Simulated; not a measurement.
# V_S (F centre) in MgS (Fm-3m), charge +1

Aim: the structure, spin and electronic states of V_S (F centre) in MgS (Fm-3m) with charge +1. The model is a cell of 216 host atoms with 1 S taken out.

Calculated with an electronic-structure code; plane-wave PAW DFT, PBEsol; relaxation and single points of a defect supercell at fixed charge in a uniform background.

### 1. Set-up

The cell holds 215 atoms: 108 Mg and 107 S. Cell: a = 15.546 Å, b = 15.546 Å, c = 15.546 Å, α = 90.0°, β = 90.0°, γ = 90.0°. It derives from MgS (space group Fm-3m). Nearest the centre at fractional (0.500, 0.500, 0.500): Mg115 at 2.59 Å, Mg130 at 2.59 Å, Mg177 at 2.59 Å, Mg106 at 2.59 Å, Mg108 at 2.59 Å, Mg107 at 2.59 Å, S142 at 3.66 Å, S189 at 3.66 Å. The cell carries charge +1.

The host's dielectric constants go in as inputs: 5.53 for the electrons alone, 14.81 with the ions, computed on the host (DFPT, PBEsol).

The cell's shortest repeat is 15.5 Å.

The run is spin-polarised, with the moment locked to 1 μB.

### 2. Relaxation, PBEsol

Each atom starts 0.05 Å or so off its site in a random direction: a symmetric start keeps its symmetry, and would miss off-centre moves and Jahn–Teller distortions. Forces are taken at the zone centre alone. The cell holds 1 electron fewer than the neutral one, with a uniform background that keeps it neutral on the whole. The electron count is odd, so at least one spin is unpaired; this run locks the moment at 1 μB.

qp1_M1.relax_smeared/input.yaml reads:

```yaml
crystal:
  lattice:
    - [5.1819804, 0.0, 0.0]
    - [0.0, 5.1819804, 0.0]
    - [0.0, 0.0, 5.1819804]
  atoms:
    - { symbol: Mg, position: [0.0, 0.0, 0.0] }
    - { symbol: Mg, position: [0.0, 0.5, 0.5] }
    - { symbol: Mg, position: [0.5, 0.0, 0.5] }
    - { symbol: Mg, position: [0.5, 0.5, 0.0] }
    - { symbol: S, position: [0.0, 0.0, 0.5] }
    - { symbol: S, position: [0.0, 0.5, 0.0] }
    - { symbol: S, position: [0.5, 0.0, 0.0] }
    - { symbol: S, position: [0.5, 0.5, 0.5] }
  supercell: [3, 3, 3]
  defects: [{ vacancy: 111 }]
total_charge: 1
basis:
  ecutwfc: 420
  xc_grid: 2
hamiltonian:
  xc: pbesol
kpoints:
  mp_grid: { grid: [1, 1, 1] }
magnetization:
  spin_polarized: true
  initial_magnetization: 1
  spin_locking: { lock_magnetization: hard }
scf:
  occupations: { method: fermi_dirac, width: 0.01 }
  max_iter: 60
output:
  forces: true
  charged_corrections: { epsilon: 5.53, static_epsilon: 14.81 }
relax:
  f_tol: 0.01
  max_steps: 80
  random_displacement: { amplitude: 0.05, seed: 7 }
checkpoint:
  write: "../qp1_M1.relax_smeared.run"
  compress: false
  write_wavefunctions: true
  write_every: 100000
```

Started as:

```sh
$ dft run input.yaml --threads 12 --pin off --max-ram 56524MiB --backend cuda --events-out ev --progress --plain --runs-dir out --max-vram 78GiB
```

Numbers of over 12 decimals in the logs are rounded to 6 here.

Log:

```text
[... repeated set-up lines and file paths are left out, and long positions are rounded to six places ...]
Engine: dft, aarch64-unknown-linux-gnu
Pseudopotentials: kind: paw
Pseudopotential: Mg, paw, valence charge 10, recommended cutoff 420 eV (normal), Mg.paw
Pseudopotential: S, paw, valence charge 6, recommended cutoff 420 eV (normal), S.paw
Functional definition: PBEsol
  exchange = pbesol_x
  correlation = pbesol_c
[...]
Crystal: 215 atoms, lattice volume = 3757.085 Å³
Basis set: ecut = 420 eV, 73223 PW (Γ), exchange–correlation on 216×216×216 points (8 copies of the dense FFT grid, shifted against one another)
Bands: 1076, of which v1, the nominal top of the filled ones, is band 861 counted from 1 (860 counted from 0)
Symmetry: 1 space group operations
k-points: 1
Non-local potential: Mg, projectors of the file, l = 0: 3, l = 1: 2, l = 2: 1
Non-local potential: S, projectors of the file, l = 0: 2, l = 1: 2, l = 2: 2
PAW form: soft (Blöchl's): semilocal exchange-correlation on the pseudo side does not see the compensation charge
PAW frozen core: Mg, regenerated for the run's functional, and the local potential with it (the file was generated under x = pbe(κ = 0.804, μ = 0.219515), c = pbe(β = 0.066725))
PAW frozen core: S, regenerated for the run's functional, and the local potential with it (the file was generated under x = pbe(κ = 0.804, μ = 0.219515), c = pbe(β = 0.066725))
PAW one-centre angular grid: Mg, 110 points (default); XC on 64 Gauss nodes
PAW one-centre angular grid: S, 110 points (default); XC on 64 Gauss nodes
Initial density: superposition of atomic densities (chi_scale 0.1, normalization cell, long waves kept (reshape's long-wave potential 0.18 eV rms))
Starting moments: Σ|m| = 1 μB on 215 of 215 sites
Initial wavefunctions: pseudopotential atomic-orbital guess
[...]
Functional: x = pbesol(κ = 0.804, μ = 0.123457), c = pbesol(β = 0.046)
iter 1 solved again at ethr=1.65e-3 eV; its pass at ethr=3.10e-3 eV (dr2=2.84e1 eV) is discarded
SCF iter   1: F=—  HF=-301510.888753 eV  |F-HF|=—  |Δ(HF+E_count)|=         —  Δρ=1.76e-2 (↑1.69e-2 ↓1.76e-2)  dr2=2.84e1  dr2_m=3.00e-2  M=1.000 μB ∫|m|=1.025 μB  β_m=0.30  ethr=1.65e-3  ⟨swp⟩=14.0  Hψ=18352  notcnv=0  defer=18
preconditioner: auto → Resta (q_TF=auto, 2.395 Å⁻¹)  ε∞=4.0  [insulator: Δε(μ)=1.198 eV  Ē_g=10.188 eV  σ=0.010 eV  W_gap=1.00  n_scr=894 (ndim 8)  ℏωp=17.7 eV  f_vac=0.000  D(μ)=0.00/eV (n_scr^D=0)  ε∞_Penn≈4.0]
spin=Collinear: Resta preconditioning applied to the charge; magnetization (m = ρ↑ − ρ↓) channel mixes plain (no charge-response kernel on spin).
SCF iter   2: F=—  HF=-301508.116215 eV  |F-HF|=—  |Δ(HF+E_count)|=    2.77e0  Δρ=1.23e-2 (↑1.19e-2 ↓1.23e-2)  dr2=1.42e1  dr2_m=1.69e-2  M=1.000 μB ∫|m|=1.027 μB  β_m=0.63  ethr=1.65e-3  ⟨swp⟩=5.0  Hψ=2623  notcnv=0  defer=6
[...]
SCF iter   7: F=-301508.147713 eV  HF=-301508.147713 eV  |F-HF|=4.86e-7  |Δ(HF+E_count)|=   1.27e-5  Δρ=2.70e-6 (↑2.65e-6 ↓2.70e-6)  dr2=1.66e-6  dr2_m=7.88e-10  M=1.000 μB ∫|m|=1.045 μB  ethr=1.45e-10  ⟨swp⟩=3.5  Hψ=5603  notcnv=0
SCF 1 converged in 7 iterations: F = -301508.147713 eV  dr2 = 1.66e-6
  greatest PAW one-centre occupation: 1.000 electrons in one spin orbital (limit 2), on the Mg atom at site 83 (counted from 0), in its partial waves of l = 0
relax step   1: F+E_penalty+E_count = -301508.14771291 eV  Δ(F+E_penalty+E_count) = +0.000e0 eV  max|allowed force component| = 6.919e-1 eV/Å  Δτ_max = 0.0000 Å  (7 SCF iters, dr2 threshold 2.50e-6 eV, accepted)
[... the SCF cycles and remarks between the steps are left out from here to the last step ...]
relax step   2: F+E_penalty+E_count = -301509.59048071 eV  Δ(F+E_penalty+E_count) = -1.443e0 eV  max|allowed force component| = 2.388e-1 eV/Å  Δτ_max = 0.1840 Å  (5 SCF iters, dr2 threshold 2.99e-5 eV, accepted)
relax step   3: F+E_penalty+E_count = -301509.94403968 eV  Δ(F+E_penalty+E_count) = -3.536e-1 eV  max|allowed force component| = 4.397e-2 eV/Å  Δτ_max = 0.0648 Å  (6 SCF iters, dr2 threshold 3.56e-6 eV, accepted)
relax step   4: F+E_penalty+E_count = -301509.94609857 eV  Δ(F+E_penalty+E_count) = -2.059e-3 eV  max|allowed force component| = 1.481e-3 eV/Å  Δτ_max = 0.0127 Å  (5 SCF iters, dr2 threshold 1.21e-7 eV, accepted)
[...]
SCF 5 converged in 2 iterations: F = -301509.946099 eV  dr2 = 3.99e-8
relax step   5: F+E_penalty+E_count = -301509.94609856 eV  Δ(F+E_penalty+E_count) = +7.742e-9 eV  max|allowed force component| = 1.479e-3 eV/Å  Δτ_max = 0.0000 Å  (2 SCF iters, accepted)
[...]
SCF converged after 2 iterations
[...]
- { symbol: S, position: [0.833282, 0.000127, 0.333529] }
    - { symbol: S, position: [0.832959, 0.167291, 0.500042] }
    - { symbol: Mg, position: [0.666798, 0.000123, 0.666718] }
    - { symbol: Mg, position: [0.666904, 0.166747, 0.833424] }
    - { symbol: Mg, position: [0.833476, 0.000132, 0.833396] }
    - { symbol: Mg, position: [0.833502, 0.166743, 0.666819] }
    - { symbol: S, position: [0.666637, 0.000124, 0.833202] }
    - { symbol: S, position: [0.666409, 0.167206, 0.666327] }
    - { symbol: S, position: [0.833284, 0.000124, 0.666560] }
    - { symbol: S, position: [0.833302, 0.166956, 0.833214] }
    - { symbol: Mg, position: [0.666795, 0.333450, 3.9682080550849035e-5] }
    - { symbol: Mg, position: [0.667158, 0.500114, 0.166252] }
    - { symbol: Mg, position: [0.833499, 0.333344, 0.166654] }
    - { symbol: Mg, position: [0.833415, 0.500119, 4.053548990984513e-5] }
    - { symbol: S, position: [0.666406, 0.333832, 0.167115] }
    - { symbol: S, position: [0.666774, 0.500117, 4.4266622203404196e-5] }
    - { symbol: S, position: [0.833291, 0.333610, 3.4161957543204e-5] }
    - { symbol: S, position: [0.832965, 0.500118, 0.167206] }
    - { symbol: Mg, position: [0.667080, 0.333164, 0.333086] }
    - { symbol: Mg, position: [0.673181, 0.500127, 0.500048] }
    - { symbol: Mg, position: [0.833916, 0.333095, 0.500039] }
    - { symbol: Mg, position: [0.833913, 0.500121, 0.333017] }
    - { symbol: S, position: [0.664544, 0.335708, 0.500039] }
    - { symbol: S, position: [0.664548, 0.500117, 0.335614] }
    - { symbol: S, position: [0.833047, 0.333836, 0.333749] }
    - { symbol: S, position: [0.834885, 0.500123, 0.500042] }
    - { symbol: Mg, position: [0.667080, 0.333169, 0.666995] }
    - { symbol: Mg, position: [0.667162, 0.500127, 0.833836] }
    - { symbol: Mg, position: [0.833505, 0.333346, 0.833403] }
    - { symbol: Mg, position: [0.833916, 0.500123, 0.667076] }
    - { symbol: S, position: [0.666416, 0.333839, 0.832965] }
    - { symbol: S, position: [0.664554, 0.500122, 0.664475] }
    - { symbol: S, position: [0.833050, 0.333840, 0.666323] }
    - { symbol: S, position: [0.832972, 0.500126, 0.832885] }
    - { symbol: Mg, position: [0.666806, 0.666792, 4.186590651512803e-5] }
    - { symbol: Mg, position: [0.666908, 0.833489, 0.166663] }
    - { symbol: Mg, position: [0.833513, 0.666896, 0.166672] }
    - { symbol: Mg, position: [0.833479, 0.833476, 4.972497149143346e-5] }
    - { symbol: S, position: [0.666418, 0.666402, 0.167113] }
    - { symbol: S, position: [0.666643, 0.833279, 4.1947064280050185e-5] }
    - { symbol: S, position: [0.833295, 0.666634, 4.993794785005535e-5] }
    - { symbol: S, position: [0.833307, 0.833298, 0.166869] }
    - { symbol: Mg, position: [0.667084, 0.667070, 0.333086] }
    - { symbol: Mg, position: [0.667159, 0.833911, 0.500042] }
    - { symbol: Mg, position: [0.833915, 0.667153, 0.500049] }
    - { symbol: Mg, position: [0.833497, 0.833498, 0.333270] }
    - { symbol: S, position: [0.664559, 0.664549, 0.500041] }
    - { symbol: S, position: [0.666415, 0.833041, 0.333745] }
    - { symbol: S, position: [0.833050, 0.666407, 0.333755] }
    - { symbol: S, position: [0.832966, 0.832960, 0.500044] }
    - { symbol: Mg, position: [0.667089, 0.667074, 0.667004] }
    - { symbol: Mg, position: [0.666908, 0.833499, 0.833416] }
    - { symbol: Mg, position: [0.833512, 0.666905, 0.833427] }
    - { symbol: Mg, position: [0.833513, 0.833501, 0.666830] }
    - { symbol: S, position: [0.666421, 0.666412, 0.832973] }
    - { symbol: S, position: [0.666424, 0.833042, 0.666328] }
    - { symbol: S, position: [0.833053, 0.666409, 0.666337] }
    - { symbol: S, position: [0.833306, 0.833300, 0.833222] }
```

The job ended after 12 s (1 × NVIDIA GB200 with 12 threads of Arm Neoverse V2, shared host; peak memory 4.9 GiB).

The steps of the relaxation:

```tsv
step	energy less that of the first step (eV)	largest force component (eV/Å)
1	0.0000	0.6919
2	-1.4428	0.2388
3	-1.7963	0.0440
4	-1.7984	0.0015
5	-1.7984	0.0015
```

The atoms that moved most (Å, from the sites as typed, ahead of the random displacement, the mean shift of all atoms taken out):

```tsv
atom	dx	dy	dz	length
Mg106	-0.100	0.000	0.000	0.100
Mg108	0.000	0.000	-0.100	0.100
Mg107	0.000	-0.100	0.000	0.100
Mg115	0.000	0.000	0.099	0.099
Mg130	0.000	0.099	0.000	0.099
Mg177	0.099	0.000	0.000	0.099
S180	-0.035	0.035	0.000	0.050
S111	0.000	0.035	0.035	0.049
```

The largest force component ends at 0.0015 eV/Å, within the tolerance of 0.01 eV/Å. The energy fell by 1.80 eV, counted from the randomly displaced start.

Neighbours of the ideal centre at the end:

```tsv
atom	distance (Å)
Mg106	2.689
Mg107	2.689
Mg108	2.690
Mg115	2.691
Mg130	2.692
Mg177	2.692
S109	3.612
S110	3.613
S111	3.613
S117	3.614
S118	3.614
S180	3.615
S132	3.615
S134	3.616
S181	3.616
S189	3.617
```

### 3. Single point on the relaxed structure

This run also reports how far each state near the gap is spread, and the spin density at the nuclei.

qp1_M1.point/input.yaml reads:

```yaml
crystal:
  checkpoint: "../qp1_M1.relax_smeared.run"
  host: checkpoint
total_charge: 1
basis:
  ecutwfc: 420
  xc_grid: 2
hamiltonian:
  xc: pbesol
kpoints:
  mp_grid: { grid: [1, 1, 1] }
magnetization:
  spin_polarized: true
  initial_magnetization: 1
  spin_locking: { lock_magnetization: hard }
scf:
  occupations: { method: fermi_dirac, width: 0.01 }
  max_iter: 60
output:
  forces: true
  eigenvalues: true
  charged_corrections:
    epsilon: 5.53
    static_epsilon: 14.81
    defect_position: [0.5, 0.5, 0.5]
  eigenstates: { localisation: true }
  populations: true
  efg: {}
  band_densities: [{ bands: [v1, v1] }, { bands: [c1, c1] }]
  write_density: true
  write_potential: true
  volumetric_format: npy
  elf: true
checkpoint:
  read: "../qp1_M1.relax_smeared.run"
  write: "../qp1_M1.point.run"
  compress: false
  write_wavefunctions: false
  write_every: 100000
```

Log:

```text
Warning: at least one further symmetry operation maps every atom of the structure, as the run holds it, onto an atom to within 2.19e-5 (fractional), and is not used: no operation is sought that the at [...]
crystal.checkpoint: the structure is that of <dir>, a `relax` run, at its step 5: its result, under pbesol at a charge of 1 e; 215 atoms read, 0 with a starting moment; crystal.structure_sha256 for th [...]
[...]
Crystal: 215 atoms, lattice volume = 3757.085 Å³
Basis set: ecut = 420 eV, 73223 PW (Γ), exchange–correlation on 216×216×216 points (8 copies of the dense FFT grid, shifted against one another)
[...]
SCF iter   1: F=—  HF=-301509.946099 eV  |F-HF|=—  |Δ(HF+E_count)|=         —  Δρ=3.50e-7 (↑2.83e-7 ↓3.50e-7)  dr2=3.98e-8  dr2_m=1.80e-10  M=1.000 μB ∫|m|=1.049 μB  β_m=0.30  ethr=7.32e-12  ⟨swp⟩=4.0 [...]
[...]
SCF iter   2: F=-301509.946099 eV  HF=-301509.946099 eV  |F-HF|=3.96e-9  |Δ(HF+E_count)|=  8.15e-10  Δρ=2.77e-7 (↑2.20e-7 ↓2.77e-7)  dr2=2.43e-8  dr2_m=1.22e-10  M=1.000 μB ∫|m|=1.049 μB  ethr=2.31e-1 [...]
SCF 1 converged in 2 iterations: F = -301509.946099 eV  dr2 = 2.43e-8
[...]
SCF converged after 2 iterations
[...]
spilling = 0.009835 (of n_electrons = 1721.000000)
--- Band densities, each state counted as filled ---
[...]
```

The job ended after 18 s (1 × NVIDIA GB200 with 12 threads; peak memory 4.3 GiB; 2.6 min of CPU time).

States next to the filling edge at the first k-point, on the run's own zero (eigenstates.tsv). The participation number counts the atoms that a state is spread over, of 215; bands count from 0.

```tsv
spin	band	energy (eV)	occupation	participation	largest share on	share
down	854	6.202	1.00	98.0	S69	0.02
down	855	6.202	1.00	100.6	S55	0.02
down	856	6.204	1.00	84.4	S32	0.02
down	857	6.416	1.00	128.3	S13	0.01
down	858	6.416	1.00	128.3	S79	0.01
down	859	6.416	1.00	128.3	S30	0.01
down	860	8.695	0.00	22.5	Mg115	0.08
down	861	9.180	0.00	105.6	Mg74	0.02
down	862	9.180	0.00	105.6	Mg27	0.02
down	863	9.281	0.00	86.4	Mg1	0.02
down	864	10.178	0.00	163.3	Mg105	0.01
up	855	6.201	1.00	100.8	S55	0.02
up	856	6.204	1.00	84.3	S32	0.02
up	857	6.415	1.00	128.0	S13	0.01
up	858	6.415	1.00	127.9	S79	0.01
up	859	6.415	1.00	127.9	S30	0.01
up	860	7.861	1.00	15.6	Mg115	0.10
up	861	9.174	0.00	105.7	Mg82	0.01
up	862	9.174	0.00	105.7	Mg35	0.02
up	863	9.219	0.00	87.4	Mg1	0.02
up	864	10.148	0.00	41.7	Mg108	0.07
up	865	10.148	0.00	44.0	Mg115	0.06
```

Under PBEsol at the zone centre alone, the highest filled state is spin up, spread over 16 of 215 atoms, and the lowest empty one, 0.83 eV above it, is spin down, spread over 22 of 215 atoms.

The atoms' spheres hold 0.24 of the 1 μB, none over 0.02 μB.

Contact couplings A = (2/3) μ0 ge μB gN μN ρs / (2S h), for each element's most abundant magnetic isotope:

```tsv
atom	isotope	distance from the centre (Å)	contact spin density (e/Å³)	A (MHz)
Mg130	25Mg	2.69	0.209	-8.5
Mg177	25Mg	2.69	0.209	-8.5
Mg115	25Mg	2.69	0.209	-8.5
Mg106	25Mg	2.69	0.208	-8.5
Mg108	25Mg	2.69	0.208	-8.5
Mg107	25Mg	2.69	0.208	-8.5
S204	33S	3.62	0.0959	4.9
S142	33S	3.62	0.0959	4.9
S189	33S	3.62	0.0959	4.9
S134	33S	3.62	0.0958	4.9
```

From the caveats of place-levels on the PBEsol run of this state at the zone centre alone, each cut to its opening words:

- charge +1 (1 μB): its only k-point is the zone centre, where a defect's energies can be off by tenths of an eV or more
- charge +1 (1 μB): flagged: stability check not made

### 4. What came out

```json
{"charge": "+1", "total moment": "1.00 μB, locked in the input", "energy gained in the first finished relaxation of this state as set up": "1.80 eV, from the randomly displaced start", "largest displacement from the ideal sites": "0.10 Å", "atoms nearest to the centre": "Mg 2.69, Mg 2.69, Mg 2.69, Mg 2.69, Mg 2.69, Mg 2.69 Å", "highest filled state at the first k-point": "spin up, spread over 16 of 215 atoms", "lowest empty state at the first k-point": "0.83 eV above it, spin down, spread over 22 of 215 atoms", "largest contact hyperfine coupling": "-8.5 MHz (25Mg, Mg130)"}
```

**Reading.** At charge +1 the cell relaxes by 1.80 eV from its start (a figure that depends in part on that start) in its first finished relaxation; after the last one (PBEsol) atoms stand up to 0.10 Å from the ideal sites; at the first k-point the highest filled state is spread over 16 of 215 atoms and the lowest empty one lies 0.83 eV above it. place-levels (PBEsol) holds charge +1 at 1 μB. The energy fell by 1.798 eV from the randomly displaced start; against the sites as typed, Mg106 ends farthest off, by 0.10 Å, once the mean shift is taken out. Against a neutral run at the same places, place-levels reads the difference in charge as narrow (2.33 Å where it is widest against the cell, wide from 2.69 Å); the carrier so read can be that of either run. What this leaves open: PBEsol makes the gap too small and tends to spread out bound carriers.

[Logs are printed without paths, hosts, clocks, repeated set-up lines and the standing remarks that a program may print on its own settings, such as how far it seeks lower states.]

[Hosts, paths, dates, database ids (printed as entryN), source tags and the programs' standing remarks are cut or masked in the printed files.]

[A defect's name tells the site on which it was built; relaxed atoms can leave that site.]

[For some hosts the program warned that the k-mesh of the response run may be too coarse for force constants and the static dielectric constant; such warnings are not shown here.]
